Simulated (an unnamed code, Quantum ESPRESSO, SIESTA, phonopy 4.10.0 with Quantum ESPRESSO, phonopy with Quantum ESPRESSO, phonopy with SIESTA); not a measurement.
# BN (P6_3/mmc): converging finite-displacement phonons

Aim: how the phonons of BN (P6_3/mmc) from displaced cells move with one setting.

Main program and level: Quantum ESPRESSO 7.5; DFT LDA, scalar-relativistic, plane waves, JTH PAW pseudopotentials (first level).

The database entry behind the starting cell differs from later determinations by our own check (about 0.3 % short, minor phase), so it need not match the best structure at ambient conditions.

## 1. Starting point

It takes space group P6_3/mmc (No. 194, hexagonal). Conventional cell: a = 2.498 Å, b = 2.498 Å, c = 6.636 Å, α = 90.00°, β = 90.00°, γ = 120.00°. Nearest to B lie 3 N at 1.44 Å. Nearest to N lie 3 B at 1.44 Å. Farther neighbours and most contacts between anions are not listed.

## 2. A first look

A cheap run with smearing and empty bands tells whether the crystal has a gap, which sets the smearing width and the k meshes later on.

This step: DFT LDA, scalar-relativistic, plane waves, PAW; PAW set soft_1 (unnamed code).

Input file input.yaml:

```yaml
crystal:
  lattice:
    - [2.49824, 0.0, 0.0]
    - [-1.24912, 2.1635393048, 0.0]
    - [0.0, 0.0, 6.6357]
  atoms:
    - { symbol: B, position: [0.3333333333, 0.6666666667, 0.25] }
    - { symbol: B, position: [0.6666666667, 0.3333333333, 0.75] }
    - { symbol: "N", position: [0.3333333333, 0.6666666667, 0.75] }
    - { symbol: "N", position: [0.6666666667, 0.3333333333, 0.25] }
kpoints:
  mp_grid: { grid: [9, 9, 4] }
hamiltonian:
  xc: lda
  pseudopotentials: { kind: paw, paw: { folder: soft_1 }, xc_functional: pbe }
scf:
  occupations: { method: gaussian, width: 0.1 }
output:
  forces: true
  stress: true
  eigenvalues: true
```

On the command line:

```bash
> dft run input.yaml --threads 4 --pin off --max-ram 9216MiB --backend cpu --events-out ev --progress --plain --runs-dir out
```

Numbers of over 12 decimals in the logs are rounded to 6 here.

What it wrote:

```text
Engine: dft, aarch64-unknown-linux-gnu
Pseudopotentials: kind: paw
Pseudopotential: B, paw, valence charge 3, recommended cutoff 420 eV (normal), soft_1/B.paw
Pseudopotential: N, paw, valence charge 5, recommended cutoff 420 eV (normal), soft_1/N.paw
Functional definition: SPW92
  exchange = slater_x
  correlation = pw_c
Crystal: 4 atoms, lattice volume = 35.866 Å³
Basis set: ecut = 420 eV, 689 PW (Γ)
Bands: 12, of which v1, the nominal top of the filled ones, is band 8 counted from 1 (7 counted from 0)
Symmetry: 24 space group operations
Space group: P63/mmc (ITA 194), of the structure as read, at distance tolerance 3.3e-5 Å
k-points: 36 of 324
Non-local potential: B, projectors of the file, l = 0: 2, l = 1: 2, l = 2: 1
Non-local potential: N, projectors of the file, l = 0: 2, l = 1: 2, l = 2: 1
PAW form: soft (Blöchl's): semilocal exchange-correlation on the pseudo side does not see the compensation charge
[...]
E_smearing   = -0.000000  (= −TS)
  E_closure    = -0.000000  (closes the sum)
  Σ components = -1052.698071   (vs F -1052.698071, Δ=0.00e0)
--- Forces (eV/Å), atoms counted from 1 ---
  atom   1  B      0.00000000    -0.00000000    -0.00000000
  atom   2  B      0.00000000     0.00000000     0.00000000
  atom   3  N      0.00000000    -0.00000000    -0.00000000
  atom   4  N     -0.00000000     0.00000000     0.00000000
  max |Σ_I F_I| component: 3.70e-17 eV/Å
--- Stress (GPa, compression-positive) ---
       -4.401174       0.000000       0.000000
       -0.000000      -4.401174      -0.000000
        0.000000      -0.000000      -0.545020
  P = ⅓ Tr σ = -3.1158 GPa (-31.158 kbar)
--- Band table (eV; the first three rows and the last of 36) ---
  k-point 0: bands = [... 4 lower, 3.1713, 3.1713, 3.2091, 3.2091, 9.4481, 14.5574, 16.0121, 16.0121]
  k-point 1: bands = [... 4 lower, 3.1769, 3.1769, 3.2032, 3.2032, 10.1682, 13.6876, 16.0304, 16.0304]
  k-point 2: bands = [... 4 lower, 3.1898, 3.1898, 3.1898, 3.1898, 11.8710, 11.8710, 16.0747, 16.0747]
  k-point 35: bands = [... 4 lower, -2.5586, -2.5586, 4.4980, 4.4980, 9.0165, 9.0165, 16.1330, 16.1330]
[key lines of the parts left out:]
SCF converged after 8 iterations
Free energy (F): -1052.698071 eV
Fermi energy:    6.610431 eV
```

Run time: 0.46 s. Hardware: 4 threads of Arm Neoverse V1, shared host; peak memory 0.28 GiB; 1.4 s of CPU time.

Worked out from the results:

| Item | Value |
| --- | --- |
| pressure | -3.116 GPa |
| gap on the k-mesh | 4.226 eV |
| volume per atom | 8.967 Å³ |

A gap of 4.2 eV opens on this mesh, so the crystal is taken as an insulator; the start stands at -3.1 GPa.

## 3. The level's own cell, Quantum ESPRESSO LDA

A level has its own equilibrium cell, which is sought here; levels that aren't relaxed below take the first one's cell. Plane waves with JTH PAW potentials: the basis doesn't move with the atoms and converges with the cutoff.

This step: DFT LDA, scalar-relativistic, plane waves, JTH PAW pseudopotentials (Quantum ESPRESSO 7.5).

Input file relax.py:

```python
import os
import numpy as np
from ase.io import read, write
from ase.calculators.espresso import Espresso, EspressoProfile
from ase.constraints import FixSymmetry
from ase.optimize import BFGS
from ase.filters import FrechetCellFilter

def calculator(label):
    return Espresso(profile=EspressoProfile(command='mpirun -n 4 pw.x -nk 4', pseudo_dir=os.path.abspath('pseudo')), directory=label,
                    pseudopotentials={'B': 'B.upf', 'N': 'N.upf'}, kpts=(9, 9, 4),
                    input_data=dict(ecutwfc=68.0, ecutrho=340.0, occupations='smearing', smearing='gaussian', degauss=0.002, conv_thr=1e-10,
                                    mixing_beta=0.7, electron_maxstep=200, tprnfor=True, tstress=True))

atoms = read('POSCAR')
atoms.set_constraint(FixSymmetry(atoms, symprec=1e-3))
atoms.calc = calculator('relax')
opt = BFGS(FrechetCellFilter(atoms), trajectory='relax.traj')
if not opt.run(fmax=0.002, steps=80):
    raise RuntimeError('relaxation not converged')
print('cell', atoms.cell.cellpar().round(4), 'volume per atom', round(atoms.get_volume() / len(atoms), 4))
```

Input file POSCAR:

```
B  N 
 1.0000000000000000
     2.4982400000000000    0.0000000000000000    0.0000000000000000
    -1.2491200000000000    2.1635393048000000    0.0000000000000000
     0.0000000000000000    0.0000000000000000    6.6356999999999999
 B   N  
   2   2
Direct
  0.3333333332999999  0.6666666666999999  0.2500000000000000
  0.6666666667000001  0.3333333333000000  0.7500000000000000
  0.3333333332999999  0.6666666666999999  0.7500000000000000
  0.6666666667000001  0.3333333333000000  0.2500000000000000
```

On the command line:

```bash
> python relax.py
```

What it wrote:

```text
[clock times left out]
Step          Energy          fmax
BFGS:    0    -1050.686877        0.264212
BFGS:    1    -1050.688549        0.206703
BFGS:    2    -1050.690940        0.043725
BFGS:    3    -1050.690965        0.043549
BFGS:    4    -1050.692071        0.065198
BFGS:    5    -1050.691996        0.037749
BFGS:    6    -1050.691933        0.002397
BFGS:    7    -1050.691940        0.000024
cell [  2.4877   2.4877   6.4314  90.      90.     120.    ] volume per atom 8.6171
```

Step by step:

```
step  energy less that of the first step (eV)  volume (Å³)
   1                                   0.0000        35.87
   2                                  -0.0017        35.79
   3                                  -0.0041        35.52
   4                                  -0.0041        35.52
   5                                  -0.0052        34.82
   6                                  -0.0051        34.56
   7                                  -0.0051        34.46
   8                                  -0.0051        34.47
```

```
conventional cell, symmetrised  before  after  change
                         a (Å)   2.498  2.488  -0.4 %
                         b (Å)   2.498  2.488  -0.4 %
                         c (Å)   6.636  6.431  -3.1 %
              volume (Å³/atom)    8.97   8.62  -3.9 %
```

Final coordinates:

```cif
data_structure
_symmetry_space_group_name_H-M 'P 1'
_symmetry_Int_Tables_number 1
_cell_length_a 2.4877
_cell_length_b 2.4877
_cell_length_c 6.4314
_cell_angle_alpha 90.000
_cell_angle_beta 90.000
_cell_angle_gamma 120.000
_cell_volume 34.47
loop_
_atom_site_label
_atom_site_type_symbol
_atom_site_fract_x
_atom_site_fract_y
_atom_site_fract_z
_atom_site_occupancy
B1 B 0.33333 0.66667 0.25000 1
B2 B 0.66667 0.33333 0.75000 1
N3 N 0.33333 0.66667 0.75000 1
N4 N 0.66667 0.33333 0.25000 1
```

Numbers from this step:

```yaml
volume_per_atom: 8.617 Å³
```

The cutoff is raised for this step, since the stress converges more slowly than the forces and a low one would shrink the cell.

## 4. Displaced cells, Quantum ESPRESSO LDA (own cell)

At the zone centre all cells move alike, so single atoms of the unit cell are moved, by 0.02 Å along the few directions that symmetry leaves unlike. A plane-wave run of another program serves as the yardstick of the series.

Input file forces.py:

```python
import os
import numpy as np
from ase.io import read, write
from ase.calculators.espresso import Espresso, EspressoProfile
from glob import glob

def calculator(label):
    return Espresso(profile=EspressoProfile(command='mpirun -n 4 pw.x -nk 4', pseudo_dir=os.path.abspath('pseudo')), directory=label,
                    pseudopotentials={'B': 'B.upf', 'N': 'N.upf'}, kpts=(9, 9, 4),
                    input_data=dict(ecutwfc=50.0, ecutrho=250.0, occupations='smearing', smearing='gaussian', degauss=0.002, conv_thr=1e-10,
                                    mixing_beta=0.7, electron_maxstep=200, tprnfor=True, tstress=False))

forces = []
for name in sorted(glob('POSCAR-*')):
    atoms = read(name, format='vasp')
    atoms.calc = calculator(name.replace('POSCAR', 'disp'))
    forces.append(atoms.get_forces())
    print(name, 'energy', round(atoms.get_potential_energy(), 6), 'eV  largest force', round(float(abs(forces[-1]).max()), 5), 'eV/A', flush=True)
np.save('forces.npy', np.array(forces))
```

Input file POSCAR:

```
B  N 
 1.0000000000000000
     2.4876732072089536    0.0000000000000000    0.0000000000000000
    -1.2438366036044768    2.1543881937568634    0.0000000000000000
     0.0000000000000000    0.0000000000000000    6.4313545000000021
 B   N  
   2   2
Direct
  0.3333333333333333  0.6666666666666666  0.2500000000000000
  0.6666666666666666  0.3333333333333333  0.7500000000000000
  0.3333333333333333  0.6666666666666666  0.7500000000000000
  0.6666666666666666  0.3333333333333333  0.2500000000000000
```

Input file displace.py:

```python
import phonopy
from phonopy.interface.calculator import read_crystal_structure, write_supercells_with_displacements

cell, info = read_crystal_structure('POSCAR', interface_mode='vasp')
ph = phonopy.Phonopy(cell, supercell_matrix=[1, 1, 1], primitive_matrix='P')
ph.generate_displacements(distance=0.02)
write_supercells_with_displacements('vasp', ph.supercell, ph.supercells_with_displacements)
ph.save('phonopy_disp.yaml')
print(len(ph.supercells_with_displacements), 'displaced supercells of', len(ph.supercell), 'atoms')
```

On the command line:

```bash
> python displace.py
> python forces.py
```

What it wrote:

```text
POSCAR-001 energy -1050.67353 eV  largest force 0.31155 eV/A
POSCAR-002 energy -1050.673489 eV  largest force 0.31213 eV/A
```

The largest force component is 0.31 eV/Å. The forces are taken at 50 Ry, well under the cutoff of the relaxation, so they carry a larger basis error.

## 5. From forces to phonons, Quantum ESPRESSO LDA (own cell)

Forces over shifts give the constants, symmetry fills in the rest, and the drift of the forces is removed so that the acoustic modes vanish at Γ.

Input file phonons.py:

```python
import numpy as np
import phonopy

ph = phonopy.load('phonopy_disp.yaml', produce_fc=False, is_nac=False)
f = np.load('forces.npy')
ph.forces = f - f.mean(axis=1, keepdims=True)
ph.produce_force_constants()
ph.symmetrize_force_constants()
ph.run_qpoints([[0, 0, 0]])
print('THz', np.round(ph.qpoints.frequencies[0], 3))
ph.set_irreps([0, 0, 0], degeneracy_tolerance=0.05)
ph.show_irreps()
```

On the command line:

```bash
> python phonons.py
```

What it wrote:

```text
THz [-0.     0.     0.     1.569  1.569  3.632 22.442 24.3   41.59  41.59
 41.59  41.59 ]

-------------------------------
  Irreducible representations
-------------------------------
q-point: [0. 0. 0.]
Point group: 6/mmm
Point group at q-point: 6/mmm

Original rotation matrices:

     1         2         3         4         5         6
 --------  --------  --------  --------  --------  --------
  1  0  0  -1  0  0   1 -1  0  -1  1  0   0 -1  0   0  1  0
  0  1  0   0 -1  0   1  0  0  -1  0  0   1 -1  0  -1  1  0
  0  0  1   0  0 -1   0  0  1   0  0 -1   0  0  1   0  0 -1

     7         8         9        10        11        12
 --------  --------  --------  --------  --------  --------
 -1  0  0   1  0  0  -1  1  0   1 -1  0   0  1  0   0 -1  0
  0 -1  0   0  1  0  -1  0  0   1  0  0  -1  1  0   1 -1  0
  0  0  1   0  0 -1   0  0  1   0  0 -1   0  0  1   0  0 -1

    13        14        15        16        17        18
 --------  --------  --------  --------  --------  --------
  0 -1  0   0  1  0  -1  0  0   1  0  0  -1  1  0   1 -1  0
 -1  0  0   1  0  0  -1  1  0   1 -1  0   0  1  0   0 -1  0
  0  0 -1   0  0  1   0  0 -1   0  0  1   0  0 -1   0  0  1

    19        20        21        22        23        24
 --------  --------  --------  --------  --------  --------
  0  1  0   0 -1  0   1  0  0  -1  0  0   1 -1  0  -1  1  0
  1  0  0  -1  0  0   1 -1  0  -1  1  0   0 -1  0   0  1  0
  0  0 -1   0  0  1   0  0 -1   0  0  1   0  0 -1   0  0  1

Transformation matrix:

 1.000  0.000  0.000
 0.000  1.000  0.000
 0.000  0.000  1.000

Rotation matrices after transformation matrix:

     E         i        C6        S3        C3        S6
 --------  --------  --------  --------  --------  --------
  1  0  0  -1  0  0   1 -1  0  -1  1  0   0 -1  0   0  1  0
  0  1  0   0 -1  0   1  0  0  -1  0  0   1 -1  0  -1  1  0
  0  0  1   0  0 -1   0  0  1   0  0 -1   0  0  1   0  0 -1

    C2        sgh       C3        S6        C6        S3
 --------  --------  --------  --------  --------  --------
 -1  0  0   1  0  0  -1  1  0   1 -1  0   0  1  0   0 -1  0
  0 -1  0   0  1  0  -1  0  0   1  0  0  -1  1  0   1 -1  0
  0  0  1   0  0 -1   0  0  1   0  0 -1   0  0  1   0  0 -1

   C2''       sgv       C2'       sgd      C2''       sgv
 --------  --------  --------  --------  --------  --------
  0 -1  0   0  1  0  -1  0  0   1  0  0  -1  1  0   1 -1  0
 -1  0  0   1  0  0  -1  1  0   1 -1  0   0  1  0   0 -1  0
  0  0 -1   0  0  1   0  0 -1   0  0  1   0  0 -1   0  0  1

    C2'       sgd      C2''       sgv       C2'       sgd
 --------  --------  --------  --------  --------  --------
  0  1  0   0 -1  0   1  0  0  -1  0  0   1 -1  0  -1  1  0
  1  0  0  -1  0  0   1 -1  0  -1  1  0   0 -1  0   0  1  0
  0  0 -1   0  0  1   0  0 -1   0  0  1   0  0 -1   0  0  1

Character table:

  1 (  -0.000): Not found. Try adjusting tolerance value in IRREPS.
    ( 3,   0.0) ( 3, 180.0) ( 2,   0.0) ( 2, 180.0) ( 0,   0.0) ( 0,   0.0)
    ( 1, 180.0) ( 1,   0.0) ( 0,   0.0) ( 0,   0.0) ( 2,   0.0) ( 2, 180.0)
    ( 1, 180.0) ( 1,   0.0) ( 1, 180.0) ( 1,   0.0) ( 1, 180.0) ( 1,   0.0)
    ( 1, 180.0) ( 1,   0.0) ( 1, 180.0) ( 1,   0.0) ( 1, 180.0) ( 1,   0.0)

  4 (   1.569): E2g
    ( 2,   0.0) ( 2,   0.0) ( 1, 180.0) ( 1, 180.0) ( 1, 180.0) ( 1, 180.0)
    ( 2,   0.0) ( 2,   0.0) ( 1, 180.0) ( 1, 180.0) ( 1, 180.0) ( 1, 180.0)
    ( 0,   0.0) ( 0,   0.0) ( 0,   0.0) ( 0,   0.0) ( 0,   0.0) ( 0,   0.0)
    ( 0,   0.0) ( 0,   0.0) ( 0,   0.0) ( 0,   0.0) ( 0,   0.0) ( 0,   0.0)

  6 (   3.632): B1g
    ( 1,   0.0) ( 1,   0.0) ( 1, 180.0) ( 1, 180.0) ( 1,   0.0) ( 1,   0.0)
    ( 1, 180.0) ( 1, 180.0) ( 1,   0.0) ( 1,   0.0) ( 1, 180.0) ( 1, 180.0)
    ( 1, 180.0) ( 1, 180.0) ( 1,   0.0) ( 1,   0.0) ( 1, 180.0) ( 1, 180.0)
    ( 1,   0.0) ( 1,   0.0) ( 1, 180.0) ( 1, 180.0) ( 1,   0.0) ( 1,   0.0)

  7 (  22.442): A2u
    ( 1,   0.0) ( 1, 180.0) ( 1,   0.0) ( 1, 180.0) ( 1,   0.0) ( 1, 180.0)
    ( 1,   0.0) ( 1, 180.0) ( 1,   0.0) ( 1, 180.0) ( 1,   0.0) ( 1, 180.0)
    ( 1, 180.0) ( 1,   0.0) ( 1, 180.0) ( 1,   0.0) ( 1, 180.0) ( 1,   0.0)
    ( 1, 180.0) ( 1,   0.0) ( 1, 180.0) ( 1,   0.0) ( 1, 180.0) ( 1,   0.0)

  8 (  24.300): B1g
    ( 1,   0.0) ( 1,   0.0) ( 1, 180.0) ( 1, 180.0) ( 1,   0.0) ( 1,   0.0)
    ( 1, 180.0) ( 1, 180.0) ( 1,   0.0) ( 1,   0.0) ( 1, 180.0) ( 1, 180.0)
    ( 1, 180.0) ( 1, 180.0) ( 1,   0.0) ( 1,   0.0) ( 1, 180.0) ( 1, 180.0)
    ( 1,   0.0) ( 1,   0.0) ( 1, 180.0) ( 1, 180.0) ( 1,   0.0) ( 1,   0.0)

  9 (  41.590): Not found. Try adjusting tolerance value in IRREPS.
    ( 4,   0.0) ( 0,   0.0) ( 0,   0.0) ( 2, 180.0) ( 2, 180.0) ( 0,   0.0)
    ( 0,   0.0) ( 4,   0.0) ( 2, 180.0) ( 0,   0.0) ( 0,   0.0) ( 2, 180.0)
    ( 0,   0.0) ( 0,   0.0) ( 0,   0.0) ( 0,   0.0) ( 0,   0.0) ( 0,   0.0)
    ( 0,   0.0) ( 0,   0.0) ( 0,   0.0) ( 0,   0.0) ( 0,   0.0) ( 0,   0.0)
```

Numbers from this step:

```
highest optical zone-centre mode (no LO-TO term) : 1387 cm⁻¹
lowest optical zone-centre mode                  : 52.33 cm⁻¹
```

No LO-TO term; unit eigenvectors of the mass-weighted matrix. Modes at Γ, with each element's share of the kinetic energy:

```
mode  frequency (cm⁻¹)  B %  N %
   1               0.0   44   56
   2               0.0   44   56
   3               0.0   44   56
   4              52.3   44   56
   5              52.3   44   56
   6             121.2   44   56
   7             748.6   56   44
   8             810.5   56   44
   9            1387.3   56   44
  10            1387.3   56   44
  11            1387.3   56   44
  12            1387.3   56   44
```

Displacements in mode 4 (52.3 cm⁻¹), the largest set to 1:
```
B1  -0.16 -1.00  0.00
B2   0.16  1.00  0.00
N3   0.16  1.00  0.00
N4  -0.16 -1.00  0.00
```

Displacements in mode 12 (1387.3 cm⁻¹), the largest set to 1:
```
B1   1.00  0.11  0.00
B2  -1.00 -0.11  0.00
N3   0.77  0.08  0.00
N4  -0.77 -0.08  0.00
```

The lowest optical mode at Γ lies at 52 cm⁻¹.

## 6. Displaced cells, cutoff 600 Ry

The cutoff sets the plane-wave basis or, with atomic orbitals, the real-space grid on which the energy ripples as atoms move; second derivatives magnify both errors, so it is scanned. Strictly confined atomic orbitals (DZP) keep the basis small; forces then carry an error of the basis and a ripple from the real-space grid.

This step: DFT LDA, numerical atomic orbitals (DZP), PseudoDojo norm-conserving pseudopotentials converted to PSML (SIESTA 5.4.2).

Input file forces.py:

```python
import os
import numpy as np
from ase.io import read, write
from ase.units import Rydberg
from ase.calculators.siesta import Siesta
from ase.calculators.siesta.parameters import Species
from glob import glob

def calculator(label):
    return Siesta(label='siesta', directory=label, command='mpirun -n 4 siesta < PREFIX.fdf > PREFIX.out', xc='PW92', basis_set='DZP',
                  energy_shift=0.005 * Rydberg, mesh_cutoff=600 * Rydberg, spin='non-polarized', pseudo_path=os.path.abspath('pseudo'), symlink_pseudos=True,
                  species=[Species(symbol=e, basis_set='DZP', pseudopotential=e + '.psml') for e in ['B', 'N']],
                  fdf_arguments={'kgrid.MonkhorstPack': ['9 0 0 0.0', '0 9 0 0.0', '0 0 4 0.0'], 'SCF.DM.Tolerance': 1e-6, 'MaxSCFIterations': 200, 'SCF.MustConverge': True,
                                 'ElectronicTemperature': '0.01 eV', 'SCF.Mixer.Weight': 0.2, 'SCF.Mixer.History': 8, 'Diag.ParallelOverK': True})

forces = []
for name in sorted(glob('POSCAR-*')):
    atoms = read(name, format='vasp')
    atoms.calc = calculator(name.replace('POSCAR', 'disp'))
    forces.append(atoms.get_forces())
    print(name, 'energy', round(atoms.get_potential_energy(), 6), 'eV  largest force', round(float(abs(forces[-1]).max()), 5), 'eV/A', flush=True)
np.save('forces.npy', np.array(forces))
```

POSCAR is that of step 4.

displace.py is that of step 4.

On the command line:

```bash
> python displace.py
> python forces.py
```

What it wrote:

```text
POSCAR-001 energy -729.666103 eV  largest force 0.34073 eV/A
POSCAR-002 energy -729.666098 eV  largest force 0.3411 eV/A
```

The largest force component is 0.34 eV/Å.

(Continued in part 2 of 3.)

[Host names and launcher messages were left out of these logs when they were recorded.]

[Logs are printed without paths, hosts, clocks, repeated set-up lines and the standing remarks that a program may print on its own settings, such as how far it seeks lower states.]

[Hosts, paths, dates, database ids (printed as entryN), source tags and the programs' standing remarks are cut or masked in the printed files.]
